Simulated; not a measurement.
# Si_S in ZnS (F-43m), charge −2

One charge state (−2) of a substitutional impurity in ZnS (F-43m), run in a cell of 54 host atoms with 1 S taken out and 1 Si put in.

Method: plane-wave PAW DFT, r2SCAN; relaxation and single points of a defect supercell at fixed charge in a uniform background.

## 1. Set-up

The cell holds 54 atoms: 27 Zn, 26 S and 1 Si. Its edges and angles: a = 11.435 Å, b = 11.435 Å, c = 11.435 Å, α = 60.0°, β = 60.0°, γ = 60.0°. It derives from ZnS (space group F-43m). Nearest the centre at fractional (0.250, 0.583, 0.583): Si10 at 0.00 Å, Zn35 at 2.33 Å, Zn17 at 2.33 Å, Zn29 at 2.33 Å, Zn33 at 2.33 Å, S16 at 3.81 Å, S12 at 3.81 Å, S52 at 3.81 Å. The cell carries charge −2.

As a file:

```xyz
54
Lattice="0.0000 8.0855 8.0855 8.0855 0.0000 8.0855 8.0855 8.0855 0.0000" Properties=species:S:1:pos:R:3 pbc="T T T"
Zn    0.0000    0.0000    0.0000
S     4.0427    4.0427    4.0427
Zn    2.6952    2.6952    0.0000
S     6.7379    6.7379    4.0427
Zn    5.3903    5.3903    0.0000
S     9.4331    9.4331    4.0427
Zn    2.6952    0.0000    2.6952
S     6.7379    4.0427    6.7379
Zn    5.3903    2.6952    2.6952
Si    9.4331    6.7379    6.7379
Zn    8.0855    5.3903    2.6952
S    12.1282    9.4331    6.7379
Zn    5.3903    0.0000    5.3903
S     9.4331    4.0427    9.4331
Zn    8.0855    2.6952    5.3903
S    12.1282    6.7379    9.4331
Zn   10.7806    5.3903    5.3903
S    14.8234    9.4331    9.4331
Zn    0.0000    2.6952    2.6952
S     4.0427    6.7379    6.7379
Zn    2.6952    5.3903    2.6952
S     6.7379    9.4331    6.7379
Zn    5.3903    8.0855    2.6952
S     9.4331   12.1282    6.7379
Zn    2.6952    2.6952    5.3903
S     6.7379    6.7379    9.4331
Zn    5.3903    5.3903    5.3903
S     9.4331    9.4331    9.4331
Zn    8.0855    8.0855    5.3903
S    12.1282   12.1282    9.4331
Zn    5.3903    2.6952    8.0855
S     9.4331    6.7379   12.1282
Zn    8.0855    5.3903    8.0855
S    12.1282    9.4331   12.1282
Zn   10.7806    8.0855    8.0855
S    14.8234   12.1282   12.1282
Zn    0.0000    5.3903    5.3903
S     4.0427    9.4331    9.4331
Zn    2.6952    8.0855    5.3903
S     6.7379   12.1282    9.4331
Zn    5.3903   10.7806    5.3903
S     9.4331   14.8234    9.4331
Zn    2.6952    5.3903    8.0855
S     6.7379    9.4331   12.1282
Zn    5.3903    8.0855    8.0855
S     9.4331   12.1282   12.1282
Zn    8.0855   10.7806    8.0855
S    12.1282   14.8234   12.1282
Zn    5.3903    5.3903   10.7806
S     9.4331    9.4331   14.8234
Zn    8.0855    8.0855   10.7806
S    12.1282   12.1282   14.8234
Zn   10.7806   10.7806   10.7806
S    14.8234   14.8234   14.8234
```

The host's dielectric constants go in as inputs: 6.09 for the electrons alone, 9.21 with the ions, computed on the host (DFPT, PBEsol, on the r2SCAN cell), and a cell off the functional's own equilibrium shifts the ionic part.

The cell's shortest repeat is 11.4 Å.

## 2. Geometry, r2SCAN

Each atom starts 0.05 Å or so off its site in a random direction: a symmetric start keeps its symmetry, and would miss off-centre moves and Jahn–Teller distortions. Forces are taken at one point at (¼, ¼, ¼). The cell holds 2 electrons more than the neutral one, with a uniform background that keeps it neutral on the whole.

qm2.relax/input.yaml reads:

```yaml
crystal:
  lattice:
    - [0.0, 2.69516123, 2.69516123]
    - [2.69516123, 0.0, 2.69516123]
    - [2.69516123, 2.69516123, 0.0]
  atoms:
    - { symbol: Zn, position: [0.0, 0.0, 0.0] }
    - { symbol: S, position: [0.75, 0.75, 0.75] }
  supercell: [3, 3, 3]
  defects: [{ substitution: { at: 9, symbol: Si } }]
total_charge: -2
basis:
  ecutwfc: 500
  xc_grid: 2
hamiltonian:
  xc: r2scan
  pseudopotentials: { kind: paw, paw: { folder: soft_1 } }
kpoints:
  mp_grid: { grid: [1, 1, 1], shift: [0.25, 0.25, 0.25] }
scf:
  occupations: { method: fixed }
  max_iter: 100
output:
  forces: true
  charged_corrections: { epsilon: 6.09, static_epsilon: 9.21 }
relax:
  f_tol: 0.02
  max_steps: 80
  random_displacement: { amplitude: 0.05, seed: 9274 }
checkpoint:
  write: "../qm2.relax.run"
  compress: false
  write_wavefunctions: true
  write_every: 100000
```

Launch:

```sh
> dft run input.yaml --threads 4 --pin off --max-ram 15073MiB --backend cpu --events-out ev --progress --plain --runs-dir out
```

Numbers of over 12 decimals in the logs are rounded to 6 here.

The log of the run:

```text
[... repeated set-up lines and file paths are left out, and long positions are rounded to six places ...]
Engine: dft, aarch64-unknown-linux-gnu
Pseudopotentials: kind: paw
Pseudopotential: Zn, paw, valence charge 12, recommended cutoff 500 eV (meta_gga), soft_1/Zn.paw
Pseudopotential: S, paw, valence charge 6, recommended cutoff 500 eV (meta_gga), soft_1/S.paw
Pseudopotential: Si, paw, valence charge 4, recommended cutoff 500 eV (meta_gga), soft_1/Si.paw
Functional definition: r2SCAN
  parameter k0 = 0.174
  parameter k1 = 0.065
  parameter a1 = 4.9479
  exchange = r2scan_x(k0 = k0, k1 = k1, a1 = a1)
  correlation = r2scan_c
Crystal: 54 atoms, lattice volume = 1057.178 Å³
Basis set: ecut = 500 eV, 26813 PW (Γ), exchange–correlation on 180×180×180 points (8 copies of the dense FFT grid, shifted against one another)
Bands: 297, of which v1, the nominal top of the filled ones, is band 243 counted from 1 (242 counted from 0)
Symmetry: 1 space group operations
k-points: 1
Non-local potential: Zn, projectors of the file, l = 0: 2, l = 1: 2, l = 2: 3, l = 3: 1
Non-local potential: S, projectors of the file, l = 0: 2, l = 1: 2, l = 2: 1
Non-local potential: Si, projectors of the file, l = 0: 2, l = 1: 2, l = 2: 1
PAW form: soft (Blöchl's): semilocal exchange-correlation on the pseudo side does not see the compensation charge
PAW frozen core: Zn, regenerated for the run's functional (the file was generated under x = pbe(κ = 0.804, μ = 0.219515), c = pbe(β = 0.066725))
PAW frozen core: S, regenerated for the run's functional (the file was generated under x = pbe(κ = 0.804, μ = 0.219515), c = pbe(β = 0.066725))
PAW frozen core: Si, regenerated for the run's functional (the file was generated under x = pbe(κ = 0.804, μ = 0.219515), c = pbe(β = 0.066725))
PAW one-centre angular grid: Zn, 590 points (default); XC on 160 Gauss nodes
PAW one-centre angular grid: S, 302 points (default); XC on 160 Gauss nodes
PAW one-centre angular grid: Si, 302 points (default); XC on 160 Gauss nodes
Initial density: superposition of atomic densities (chi_scale 0.1, normalization cell, long waves kept (reshape's long-wave potential 0.19 eV rms))
Initial wavefunctions: pseudopotential atomic-orbital guess
Functional: x = r2scan, c = r2scan; τ floored in thin density (d = 2e-4 eV/Å³)
SCF iter   1: F=—  HF=-114017.584019 eV  |F-HF|=—  |Δ(HF+E_count)|=         —  Δρ=4.02e-2  dr2=2.59e1  dr2_τ=4.86e-1  ethr=3.10e-3  ⟨swp⟩=5.0  Hψ=1087  notcnv=0  defer=50
preconditioner: auto → Resta (q_TF=auto, 2.397 Å⁻¹)  ε∞=5.7  [insulator: Δε(μ)=3.158 eV  Ē_g=11.567 eV  n_scr=258 (ndim 8)  ℏωp=25.2 eV  f_vac=0.000  ε∞_Penn≈5.7]
SCF iter   2: F=—  HF=-114014.893444 eV  |F-HF|=—  |Δ(HF+E_count)|=    2.69e0  Δρ=2.05e-2  dr2=8.40e0  dr2_τ=3.11e-2  ethr=3.10e-3  ⟨swp⟩=3.0  Hψ=550  notcnv=0  defer=50
SCF iter   3: F=—  HF=-114014.408499 eV  |F-HF|=—  |Δ(HF+E_count)|=   4.85e-1  Δρ=1.50e-2  dr2=1.40e0  dr2_τ=1.68e-2  ethr=1.73e-3  ⟨swp⟩=2.0  Hψ=490  notcnv=0  defer=52
SCF iter   4: F=—  HF=-114013.771434 eV  |F-HF|=—  |Δ(HF+E_count)|=   6.37e-1  Δρ=3.66e-3  dr2=1.63e-1  dr2_τ=1.61e-3  ethr=2.88e-4  ⟨swp⟩=3.0  Hψ=548  notcnv=0  defer=52
SCF iter   5: F=—  HF=-114013.778299 eV  |F-HF|=—  |Δ(HF+E_count)|=   6.87e-3  Δρ=9.93e-4  dr2=2.18e-2  dr2_τ=5.71e-4  ethr=3.35e-5  ⟨swp⟩=3.0  Hψ=371  notcnv=0  defer=52
SCF iter   6: F=—  HF=-114013.778098 eV  |F-HF|=—  |Δ(HF+E_count)|=   2.02e-4  Δρ=7.69e-4  dr2=4.36e-3  dr2_τ=4.43e-5  ethr=4.49e-6  ⟨swp⟩=3.0  Hψ=477  notcnv=0  defer=52
SCF iter   7: F=—  HF=-114013.777148 eV  |F-HF|=—  |Δ(HF+E_count)|=   9.50e-4  Δρ=3.70e-4  dr2=8.48e-4  dr2_τ=1.21e-5  ethr=8.97e-7  ⟨swp⟩=2.0  Hψ=543  notcnv=0  defer=52
SCF iter   8: F=—  HF=-114013.777241 eV  |F-HF|=—  |Δ(HF+E_count)|=   9.25e-5  Δρ=1.07e-4  dr2=1.11e-4  dr2_τ=1.70e-6  ethr=1.75e-7  ⟨swp⟩=2.0  Hψ=469  notcnv=0  defer=52
SCF iter   9: F=-114013.777263 eV  HF=-114013.777266 eV  |F-HF|=3.02e-6  |Δ(HF+E_count)|=   2.57e-5  Δρ=2.16e-5  dr2=6.39e-6  dr2_τ=1.20e-7  ethr=2.06e-9  ⟨swp⟩=4.0  Hψ=1365  notcnv=0
SCF 1 converged in 9 iterations: F = -114013.777263 eV  dr2 = 6.39e-6
  greatest PAW one-centre occupation: 0.984 electrons in one spin orbital (limit 2), on the Zn atom at site 50 (counted from 0), in its partial waves of l = 2
relax step   1: F+E_penalty+E_count = -114013.77726319 eV  Δ(F+E_penalty+E_count) = +0.000e0 eV  max|allowed force component| = 1.196e0 eV/Å  Δτ_max = 0.0000 Å  (9 SCF iters, dr2 threshold 1.00e-5 eV, accepted)
[... the SCF cycles and remarks between the steps are left out from here to the last step ...]
relax step   2: F+E_penalty+E_count = -114014.65362960 eV  Δ(F+E_penalty+E_count) = -8.764e-1 eV  max|allowed force component| = 5.075e-1 eV/Å  Δτ_max = 0.0974 Å  (6 SCF iters, dr2 threshold 8.94e-5 eV, accepted)
relax step   3: F+E_penalty+E_count = -114014.86363951 eV  Δ(F+E_penalty+E_count) = -2.100e-1 eV  max|allowed force component| = 1.109e-1 eV/Å  Δτ_max = 0.0973 Å  (6 SCF iters, dr2 threshold 1.61e-5 eV, accepted)
relax step   4: F+E_penalty+E_count = -114014.86687957 eV  Δ(F+E_penalty+E_count) = -3.240e-3 eV  max|allowed force component| = 4.069e-2 eV/Å  Δτ_max = 0.0388 Å  (7 SCF iters, dr2 threshold 7.69e-7 eV, accepted)
SCF iter   1: F=—  HF=-114014.857338 eV  |F-HF|=—  |Δ(HF+E_count)|=         —  Δρ=5.62e-4  dr2=1.81e-3  dr2_τ=1.12e-2  ethr=3.88e-6  ⟨swp⟩=6.0  Hψ=910  notcnv=0  defer=52
SCF iter   2: F=—  HF=-114014.868020 eV  |F-HF|=—  |Δ(HF+E_count)|=   1.07e-2  Δρ=3.32e-4  dr2=6.23e-4  dr2_τ=1.26e-5  ethr=3.72e-7  ⟨swp⟩=3.0  Hψ=574  notcnv=0  defer=52
SCF iter   3: F=—  HF=-114014.868177 eV  |F-HF|=—  |Δ(HF+E_count)|=   1.57e-4  Δρ=1.50e-4  dr2=1.54e-4  dr2_τ=1.86e-6  ethr=1.28e-7  ⟨swp⟩=2.0  Hψ=469  notcnv=0  defer=50
SCF iter   4: F=—  HF=-114014.868257 eV  |F-HF|=—  |Δ(HF+E_count)|=   8.05e-5  Δρ=1.01e-4  dr2=5.62e-5  dr2_τ=5.01e-7  ethr=3.17e-8  ⟨swp⟩=2.0  Hψ=469  notcnv=0  defer=45
SCF iter   5: F=—  HF=-114014.868869 eV  |F-HF|=—  |Δ(HF+E_count)|=   6.11e-4  Δρ=1.75e-5  dr2=4.30e-6  dr2_τ=5.62e-8  ethr=1.16e-8  ⟨swp⟩=2.0  Hψ=469  notcnv=0  defer=45
SCF iter   6: F=—  HF=-114014.868869 eV  |F-HF|=—  |Δ(HF+E_count)|=   6.81e-7  Δρ=4.31e-6  dr2=2.44e-7  dr2_τ=4.54e-9  ethr=8.84e-10  ⟨swp⟩=2.0  Hψ=474  notcnv=0  defer=45
SCF iter   7: F=-114014.868869 eV  HF=-114014.868869 eV  |F-HF|=1.98e-8  |Δ(HF+E_count)|=   6.31e-8  Δρ=2.06e-6  dr2=5.52e-8  dr2_τ=6.06e-10  ethr=2.06e-11  ⟨swp⟩=5.0  Hψ=1188  notcnv=0
SCF 5 converged in 7 iterations: F = -114014.868869 eV  dr2 = 5.52e-8
relax step   5: F+E_penalty+E_count = -114014.86886948 eV  Δ(F+E_penalty+E_count) = -1.990e-3 eV  max|allowed force component| = 7.064e-3 eV/Å  Δτ_max = 0.0171 Å  (7 SCF iters, accepted)
NSCF: frozen V_eff on 1 k-points
the band table was solved once a step of the walk had ended and its energy, with any forces and stress, was formed, with the checks that follow a solve (1298 applications of the Hamiltonian). They found nothing against the state; [...]
iter 1 solved again at ethr=1.14e-11 eV; its pass at ethr=3.10e-3 eV (dr2=5.53e-8 eV) is discarded
SCF iter   1: F=—  HF=-114014.868869 eV  |F-HF|=—  |Δ(HF+E_count)|=         —  Δρ=2.06e-6  dr2=5.53e-8  dr2_τ=6.06e-10  ethr=1.14e-11  ⟨swp⟩=1.0  Hψ=826  notcnv=0
SCF iter   2: F=-114014.868869 eV  HF=-114014.868869 eV  |F-HF|=1.60e-9  |Δ(HF+E_count)|=   4.34e-9  Δρ=1.04e-6  dr2=1.99e-8  dr2_τ=1.59e-10  ethr=1.14e-11  ⟨swp⟩=4.0  Hψ=882  notcnv=0
SCF 6 converged in 2 iterations: F = -114014.868869 eV  dr2 = 1.99e-8
NSCF: frozen V_eff on 1 k-points
the band table was solved once a step of the walk had ended and its energy, with any forces and stress, was formed, with the checks that follow a solve (906 applications of the Hamiltonian). They found nothing against the state; [...]
SCF converged after 2 iterations
Free energy (F): -114014.868869 eV
Harris-Foulkes:  -114014.868869 eV  (|F-HF|=1.60e-9)
Internal energy: -114014.868869 eV  (E = F + TS)
E sigma→0 (E₀):  -114014.868869 eV
Fermi energy:    7.163592 eV
--- Per-component energies (eV) ---
  E_band       = -18.806137
  E_kinetic    = 6778.802553
  E_local      = -61265.864919  (includes V_loc(G=0)·N_el)
  E_nonlocal   = 23233.283811
  E_hartree    = 23443.164546
  E_xc         = -4148.212201
  E_vxc        = -3787.314534  (∫ρ·V_xc dr)
  E_paw        = -68303.893774  (= ΣΔE_a)
  E_vpaw       = -12047.907478  (= ΣTr[D̂ρ^β])
  E_aug_tail   = 0.001885  (compensation charges beyond the density's cutoff)
  E_vtau       = 183.863967  (kinetic-family band-sum trace: ∫τ·v_τ [+ j·A + Jᵃ·Aᵃ] dr)
  E_ewald      = -33744.289748
  E_core_change = -7.861023  (= ΣΔE_core)
  E_smearing   = -0.000000  (= −TS)
  E_closure    = -0.000000  (closes the sum)
  E_deformation_potential = -23.868664  (in the stress; not in F)
  Σ components = -114014.868869   (vs F -114014.868869, Δ=0.00e0)
--- Forces (eV/Å), atoms counted from 1 ---
  atom   1  Zn    -0.00045118     0.00097173     0.00169240
  atom   2  S      0.00479535     0.00378547     0.00456608
  [... 7 atoms left out ...]
  atom  10  Si    -0.00344747    -0.00420238    -0.00215479
  [... 1 atom left out ...]
  atom  12  S      0.00246515    -0.00054447    -0.00094288
  [... 3 atoms left out ...]
  atom  16  S     -0.00059366     0.00023088     0.00011781
  atom  17  Zn    -0.00158953     0.00058191     0.00058686
  [... 10 atoms left out ...]
  atom  28  S     -0.00181923    -0.00455876     0.00040283
  atom  29  Zn     0.00065527    -0.00233848    -0.00162440
  [... 3 atoms left out ...]
  atom  33  Zn    -0.00093671     0.00000563    -0.00498275
  [... 1 atom left out ...]
  atom  35  Zn     0.00261105     0.00092847     0.00707441
  [... 12 atoms left out ...]
  atom  48  S      0.00426799     0.00311211     0.00080755
  [... 3 atoms left out ...]
  atom  52  S     -0.00256064     0.00344731     0.00295122
  [... 2 atoms left out ...]
  max |Σ_I F_I| component: 1.26e-3 eV/Å
--- Charged-cell corrections in eV (Makov–Payne, q = -2.000 e, ε = 9.210) ---
  F (periodic)     = -114014.868869  (uncorrected; the corrections below are reported, never added to it)
  E_corr1          = +0.886569  (monopole, q²α_M/2εL)
  F Makov-Payne    = -114013.982301  (F + E_corr1; no measured alignment; for a localised charge, not one spread in a band: unchecked)
  no potential alignment in this run, which stands beside a crystal: run the host's input off dft write-host-input, and read the two finished runs by dft place-levels (neither reads a slab, a wire or a sheet, whose cell leaves a vacuum)
--- Band table (eV) ---
  k-point 0: bands = ["-8.1368", "-7.7528", "-7.5789", "-7.5618", [... 289 left out ...] "12.7612", "12.8599", "12.8604", "12.9394"]
--- Relaxed structure (5 steps of the walk, 5 accepted, 0 SCFs on fresh bases) ---
  F+E_penalty+E_count = -114014.86886948 eV   max|allowed force component| = 7.064e-3 eV/Å
  atoms:
    - { symbol: Zn, position: [0.000612, -4.925571796966468e-5, -0.000595] }
    - { symbol: S, position: [0.251149, 0.250839, 0.250421] }
    [... 7 atoms left out ...]
    - { symbol: Si, position: [0.248839, 0.582304, 0.581789] }
    [... 1 atom left out ...]
    - { symbol: S, position: [0.250343, 0.583797, 0.918817] }
    [... 3 atoms left out ...]
    - { symbol: S, position: [0.250359, 0.919076, 0.583388] }
    - { symbol: Zn, position: [0.008086, 0.664631, 0.664072] }
    [... 10 atoms left out ...]
    - { symbol: S, position: [0.585658, 0.583801, 0.583386] }
    - { symbol: Zn, position: [0.331222, 0.341555, 0.664055] }
    [... 3 atoms left out ...]
    - { symbol: Zn, position: [0.331188, 0.664763, 0.341031] }
    [... 1 atom left out ...]
    - { symbol: Zn, position: [0.328990, 0.662355, 0.662339] }
    [... 12 atoms left out ...]
    - { symbol: S, position: [0.912740, 0.583838, 0.920889] }
    [... 3 atoms left out ...]
    - { symbol: S, position: [0.912664, 0.921455, 0.583317] }
    [... 2 atoms left out ...]
```

Wall time 2.9 min (4 threads of Arm Neoverse V1, shared host); peak memory 2.9 GiB; 11 min of CPU time.

The steps of the relaxation:

| step | energy less that of the first step (eV) | largest force component (eV/Å) |
| --- | --- | --- |
| 1 | 0.0000 | 1.1962 |
| 2 | -0.8764 | 0.5075 |
| 3 | -1.0864 | 0.1109 |
| 4 | -1.0896 | 0.0407 |
| 5 | -1.0916 | 0.0071 |

The atoms that moved most (Å, from the sites as typed, ahead of the random displacement, the mean shift of all atoms taken out):

| atom | dx | dy | dz | length |
| --- | --- | --- | --- | --- |
| Zn35 | -0.071 | -0.070 | -0.074 | 0.124 |
| Zn17 | -0.038 | 0.045 | 0.045 | 0.074 |
| Zn33 | 0.046 | 0.045 | -0.037 | 0.074 |
| Zn29 | 0.044 | -0.038 | 0.046 | 0.074 |
| S14 | 0.003 | -0.033 | 0.038 | 0.050 |
| S22 | -0.033 | 0.037 | 0.003 | 0.050 |
| S26 | -0.033 | 0.002 | 0.037 | 0.050 |
| S52 | 0.038 | -0.032 | 0.003 | 0.050 |

The largest force component ends at 0.0071 eV/Å, within the tolerance of 0.02 eV/Å. The energy fell by 1.09 eV, counted from the randomly displaced start.

Neighbours of Si10 at the end:

| atom | distance (Å) |
| --- | --- |
| Zn35 | 2.248 |
| Zn29 | 2.248 |
| Zn17 | 2.248 |
| Zn33 | 2.248 |
| S8 | 3.815 |
| S4 | 3.816 |
| S46 | 3.816 |
| S48 | 3.861 |
| S6 | 3.861 |
| S26 | 3.861 |
| S52 | 3.861 |
| S22 | 3.861 |
| S14 | 3.862 |
| S16 | 3.869 |
| S28 | 3.869 |
| S12 | 3.871 |

(Part 1 of 2 ends here.)

[Logs are printed without paths, hosts, clocks, repeated set-up lines and the standing remarks that a program may print on its own settings, such as how far it seeks lower states.]

[Hosts, paths, dates, database ids (printed as entryN), source tags and the programs' standing remarks are cut or masked in the printed files.]

[A defect's name tells the site on which it was built; relaxed atoms can leave that site.]

[For some hosts the program warned that the k-mesh of the response run may be too coarse for force constants and the static dielectric constant; such warnings are not shown here.]
